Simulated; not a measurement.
# Quasiparticle gap of NaTaO3 (Pnma), part 2 of 2

Aim: the quasiparticle gap of NaTaO3 (Pnma), starting from LDA.

LDA, then G0W0 on it, plane waves, PAW. Known limits of the many-body steps: finite bands, screening cutoff and k mesh; no spin-orbit coupling in G0W0.

So far. Step 2 (Bands along the symmetry lines): Over mesh and path the gap is 2.591 eV, direct, at k = Γ. Step 3 (One-shot GW): Over all 18 irreducible mesh points the G0W0 gap is 4.238 eV, direct, at k = Γ. The LDA gap of this run on the mesh is 2.592 eV. The two states that bound the G0W0 gap lie that far apart at the start, so the correction of the gap is 4.238 − 2.592 = +1.646 eV.

### 4. Spin-orbit coupling in LDA

This run has two-component orbitals with spin-orbit coupling.

This step: DFT, LDA with spin-orbit coupling, plane waves, PAW.

input.yaml reads:

```yaml
crystal:
  lattice:
    - [5.5212, 0.0, 0.0]
    - [0.0, 7.789, 0.0]
    - [0.0, 0.0, 5.4768]
  atoms:
    - { symbol: Na, position: [0.518, 0.25, 0.0023] }
    - { symbol: Na, position: [0.482, 0.75, 0.9977] }
    - { symbol: Na, position: [0.982, 0.75, 0.5023] }
    - { symbol: Na, position: [0.018, 0.25, 0.4977] }
    - { symbol: Ta, position: [0.0, 0.0, 0.0] }
    - { symbol: Ta, position: [0.0, 0.5, 0.0] }
    - { symbol: Ta, position: [0.5, 0.0, 0.5] }
    - { symbol: Ta, position: [0.5, 0.5, 0.5] }
    - { symbol: O, position: [0.9899, 0.25, 0.9384] }
    - { symbol: O, position: [0.0101, 0.75, 0.0616] }
    - { symbol: O, position: [0.5101, 0.75, 0.4384] }
    - { symbol: O, position: [0.4899, 0.25, 0.5616] }
    - { symbol: O, position: [0.2845, 0.031, 0.2143] }
    - { symbol: O, position: [0.7155, 0.531, 0.7857] }
    - { symbol: O, position: [0.2155, 0.969, 0.7143] }
    - { symbol: O, position: [0.7845, 0.469, 0.2857] }
    - { symbol: O, position: [0.7155, 0.969, 0.7857] }
    - { symbol: O, position: [0.2845, 0.469, 0.2143] }
    - { symbol: O, position: [0.7845, 0.031, 0.2857] }
    - { symbol: O, position: [0.2155, 0.531, 0.7143] }
kpoints:
  mp_grid: { grid: [4, 4, 4] }
  band_path:
    path:
      - [0.0, 0.0, 0.0]
      - [0.5, 0.0, 0.0]
      - [0.5, 0.5, 0.0]
      - [0.0, 0.5, 0.0]
      - [0.0, 0.0, 0.5]
      - [0.5, 0.0, 0.5]
      - [0.5, 0.5, 0.5]
      - [0.0, 0.5, 0.5]
    npoints: 1
hamiltonian:
  xc: lda
scf:
  occupations: { method: fixed }
  n_extra_bands: 20
magnetization:
  noncollinear: true
  spin_orbit: true
output:
  eigenvalues: true
```

Launch:

```sh
> dft run input.yaml --threads 16 --pin off --max-ram 82944MiB --backend cuda --events-out ev --progress --plain --runs-dir out --devices 1 --max-vram 78GiB
```

Numbers of over 12 decimals in the logs are rounded to 6 here.

Log:

```text
[...]
GPUs: using 1 of 1 available (devices: 1).
[...]
non-collinear run that drives no moment, with spin-orbit: no starting moment large enough to seed its density (crystal.atoms[].spin), no starting occupations that ask for one, no magnetisation constraint and no magnetic field, so the semilocal B_xc is pinned to zero
[...]
Crystal: 20 atoms, lattice volume = 235.528 Å³
Basis set: ecut = 420 eV, 4555 PW (Γ)
Bands: 180, of which v1, the nominal top of the filled ones, is band 160 counted from 1 (159 counted from 0)
Symmetry: 8 space group operations + 8 with time reversal
[...]
k-points: 27 of 64
Projection manifold: j_resolved (fully-relativistic pseudo-atomic orbitals)
[...]
SCF iter   1: F=—  HF=-51373.226337 eV  |F-HF|=—  |Δ(HF+E_count)|=         —  Δρ=6.62e-2  dr2=6.71e0  dr2_m=0.00e0 (ungated)  ethr=3.10e-3  |M|=0.00e0 ∫|m|=0.00e0 μB  |m|>n=0.0e0 m-floor=0.0e0 τ_xc=0.0e0  β_m=0.30  ⟨swp⟩=4.3  Hψ=10339  notcnv=0  defer=360
[...]
spin=Noncollinear: Resta preconditioning applied to the charge; magnetization (m_x, m_y, m_z) channels mix plain (no charge-response kernel on spin).
SCF iter   2: F=—  HF=-51371.849696 eV  |F-HF|=—  |Δ(HF+E_count)|=    1.38e0  Δρ=4.56e-2  dr2=3.15e0  dr2_m=0.00e0 (ungated)  ethr=3.10e-3  |M|=0.00e0 ∫|m|=0.00e0 μB  |m|>n=0.0e0 m-floor=0.0e0 τ_xc=0.0e0  β_m=0.57  ⟨swp⟩=2.0  Hψ=3213  notcnv=0  defer=350
[...]
SCF iter   4: F=—  HF=-51370.764329 eV  |F-HF|=—  |Δ(HF+E_count)|=   8.58e-2  Δρ=3.92e-3  dr2=3.59e-2  dr2_m=0.00e0 (ungated)  ethr=1.97e-4  |M|=0.00e0 ∫|m|=0.00e0 μB  |m|>n=0.0e0 m-floor=0.0e0 τ_xc=0.0e0  β_m=0.65  ⟨swp⟩=2.0  Hψ=3599  notcnv=0  defer=428
[...]
SCF 1 converged in 10 iterations: F = -51370.754362 eV  dr2 = 8.87e-8
[...]
SCF converged after 10 iterations
[...]
```

It took 4.7 s on 1 × NVIDIA GB200 (shared by 2 runs) with 16 threads of Arm Neoverse V2, shared host; peak memory 1.6 GiB.

Numbers from this step:

```yaml
gap: 2.473 eV
valence_top_at: Γ
conduction_bottom_at: Γ
least_direct_gap: 2.473 eV
```

Over mesh and listed points the gap is 2.473 eV, direct, at k = Γ. LDA+SOC against LDA: 2.473 − 2.591 = −0.118 eV, with the same mesh, set of files (read in its fully relativistic form for the spin-orbit run) and cutoff, and both edges at the same k points. The spin-orbit run sees mesh and listed points alone, so its gap is an upper bound: the coupling can move an edge off these points, and the change over the zone, its sign included where it is small, is not known.

### 5. Side by side

Each gap is the least one over the points named; times are wall times on shared hosts, not benchmarks. A G0W0 time includes the run's own self-consistent start. Runs with listed points see these and the mesh alone, so an edge that moves elsewhere is missed. Rows marked * are further runs, not shown as steps, whose inputs differ from the G0W0 step on the same start in the columns given; solver thresholds can differ too.

| level | mesh | files, cutoff | bands summed, screening | points | gap (eV) | valence top | conduction bottom | least direct gap (eV) | time |
| --- | --- | --- | --- | --- | --- | --- | --- | --- | --- |
| LDA | 4×4×4 | soft_2 PAW, 420 eV | - | mesh and path | 2.591 | Γ | Γ | 2.591 | 2 s |
| LDA+SOC | 4×4×4 | soft_2 PAW, 420 eV | - | mesh and listed points | 2.473 | Γ | Γ | 2.473 | 4.7 s |
| G0W0@LDA* | 4×2×4 | hard PAW, 930 eV | 811, 120 eV | all 18 irreducible mesh points | 4.045 | Γ | Γ | 4.045 | 71 s |
| G0W0@LDA* | 4×2×4 | hard PAW, 930 eV | 1620, 200 eV | all 18 irreducible mesh points | 4.154 | Γ | Γ | 4.154 | 2.9 min |
| G0W0@LDA | 4×2×4 | hard PAW, 930 eV | 3027, 310 eV | all 18 irreducible mesh points | 4.238 | Γ | Γ | 4.238 | 8.9 min |
| G0W0@LDA* | 4×4×4 | hard PAW, 930 eV | 811, 120 eV | all 27 irreducible mesh points | 4.054 | Γ | Γ | 4.054 | 2.7 min |

### 6. Summary of results

```yaml
lda_gap_over_mesh_and_path: 2.591 eV, direct, at k = Γ
g0w0_lda_gap_over_all_18_irreducible_mesh_points: 4.238 eV, direct, at k = Γ
lda_soc_gap_over_mesh_and_listed_points: 2.473 eV
gw_settings: 4×2×4 mesh, 2919 empty bands, screening to 310 eV, hard PAW files
known_limits: finite bands, screening cutoff and k mesh; no spin-orbit coupling in G0W0
```

In words: Over all 18 irreducible mesh points the G0W0 gap is 4.238 eV, direct, at k = Γ. The LDA gap of this run on the mesh is 2.592 eV. The two states that bound the G0W0 gap lie that far apart at the start, so the correction of the gap is 4.238 − 2.592 = +1.646 eV. The valence state moves by 7.832 − 8.649 = −0.817 eV and the conduction state by 12.070 − 11.241 = +0.829 eV, on the run's own scale; with 811 bands the edge states move by −0.354 and +1.099 eV, so the split between the edges depends on the bands and cutoff. Both edges that LDA shows over mesh and path lie at k points where levels were corrected. Levels at other points were not corrected, so a lower G0W0 gap elsewhere in the zone is not ruled out. From 811 bands and 120 eV to 3027 bands and 310 eV the gap moves by 4.238 − 4.045 = +0.193 eV (rung by rung 4.045, 4.154, 4.238 eV); bands and screening cutoff rise together, so their parts are not told apart. A line in one over the bands through the two highest rungs gives 4.238 + (4.238 − 4.154) × 1620 / (3027 − 1620) = 4.335 eV, and through the pair below 4.154 + (4.154 − 4.045) × 811 / (1620 − 811) = 4.263 eV. The two differ by 0.072 eV, not under the 0.030 eV asked, so the law does not hold well over these rungs and the limit is not known. With the 4×4×4 mesh in place of the 4×2×4 mesh and all else as in the G0W0@LDA row with 811 bands, the gap differs by 4.054 − 4.045 = +0.009 eV, and that of the start by 2.598 − 2.592 = +0.006 eV. LDA+SOC against LDA: 2.473 − 2.591 = −0.118 eV, with the same mesh, set of files (read in its fully relativistic form for the spin-orbit run) and cutoff, and both edges at the same k points. The spin-orbit run sees mesh and listed points alone, so its gap is an upper bound: the coupling can move an edge off these points, and the change over the zone, its sign included where it is small, is not known. What spin-orbit coupling does to the G0W0 levels was not computed, so no sum with the G0W0 gap is formed. The G0W0 runs are scalar-relativistic. G0W0 is shown with one set of atomic data (hard PAW), so the error from the files is not known here.

[Paths, hosts, dates, memory and timing lines, banners, echoed tables and standing remarks are left out of the program output.]

[Logs are printed without paths, hosts, clocks, repeated set-up lines and the standing remarks that a program may print on its own settings, such as how far it seeks lower states.]

[Runs of the session that timed out or met a known fault of the program may be left out.]

[Cells called generated may have been cut or substituted from an entry of the Crystallography Open Database or the Materials Project.]

[Hosts, paths, dates, database ids (printed as entryN), source tags and the programs' standing remarks are cut or masked in the printed files.]

[Where an RPA ε∞ is given, it is that of the G0W0 mesh and is not shown converged in it. Names of k-points follow the symmetry that the program found, which can be lower than the space group named. Band edges on a path are those of the sampled points; other points can move an edge, and change direct to indirect where valleys lie close.]

[Hybrid gaps are those of their k-mesh and are not shown converged in it.]
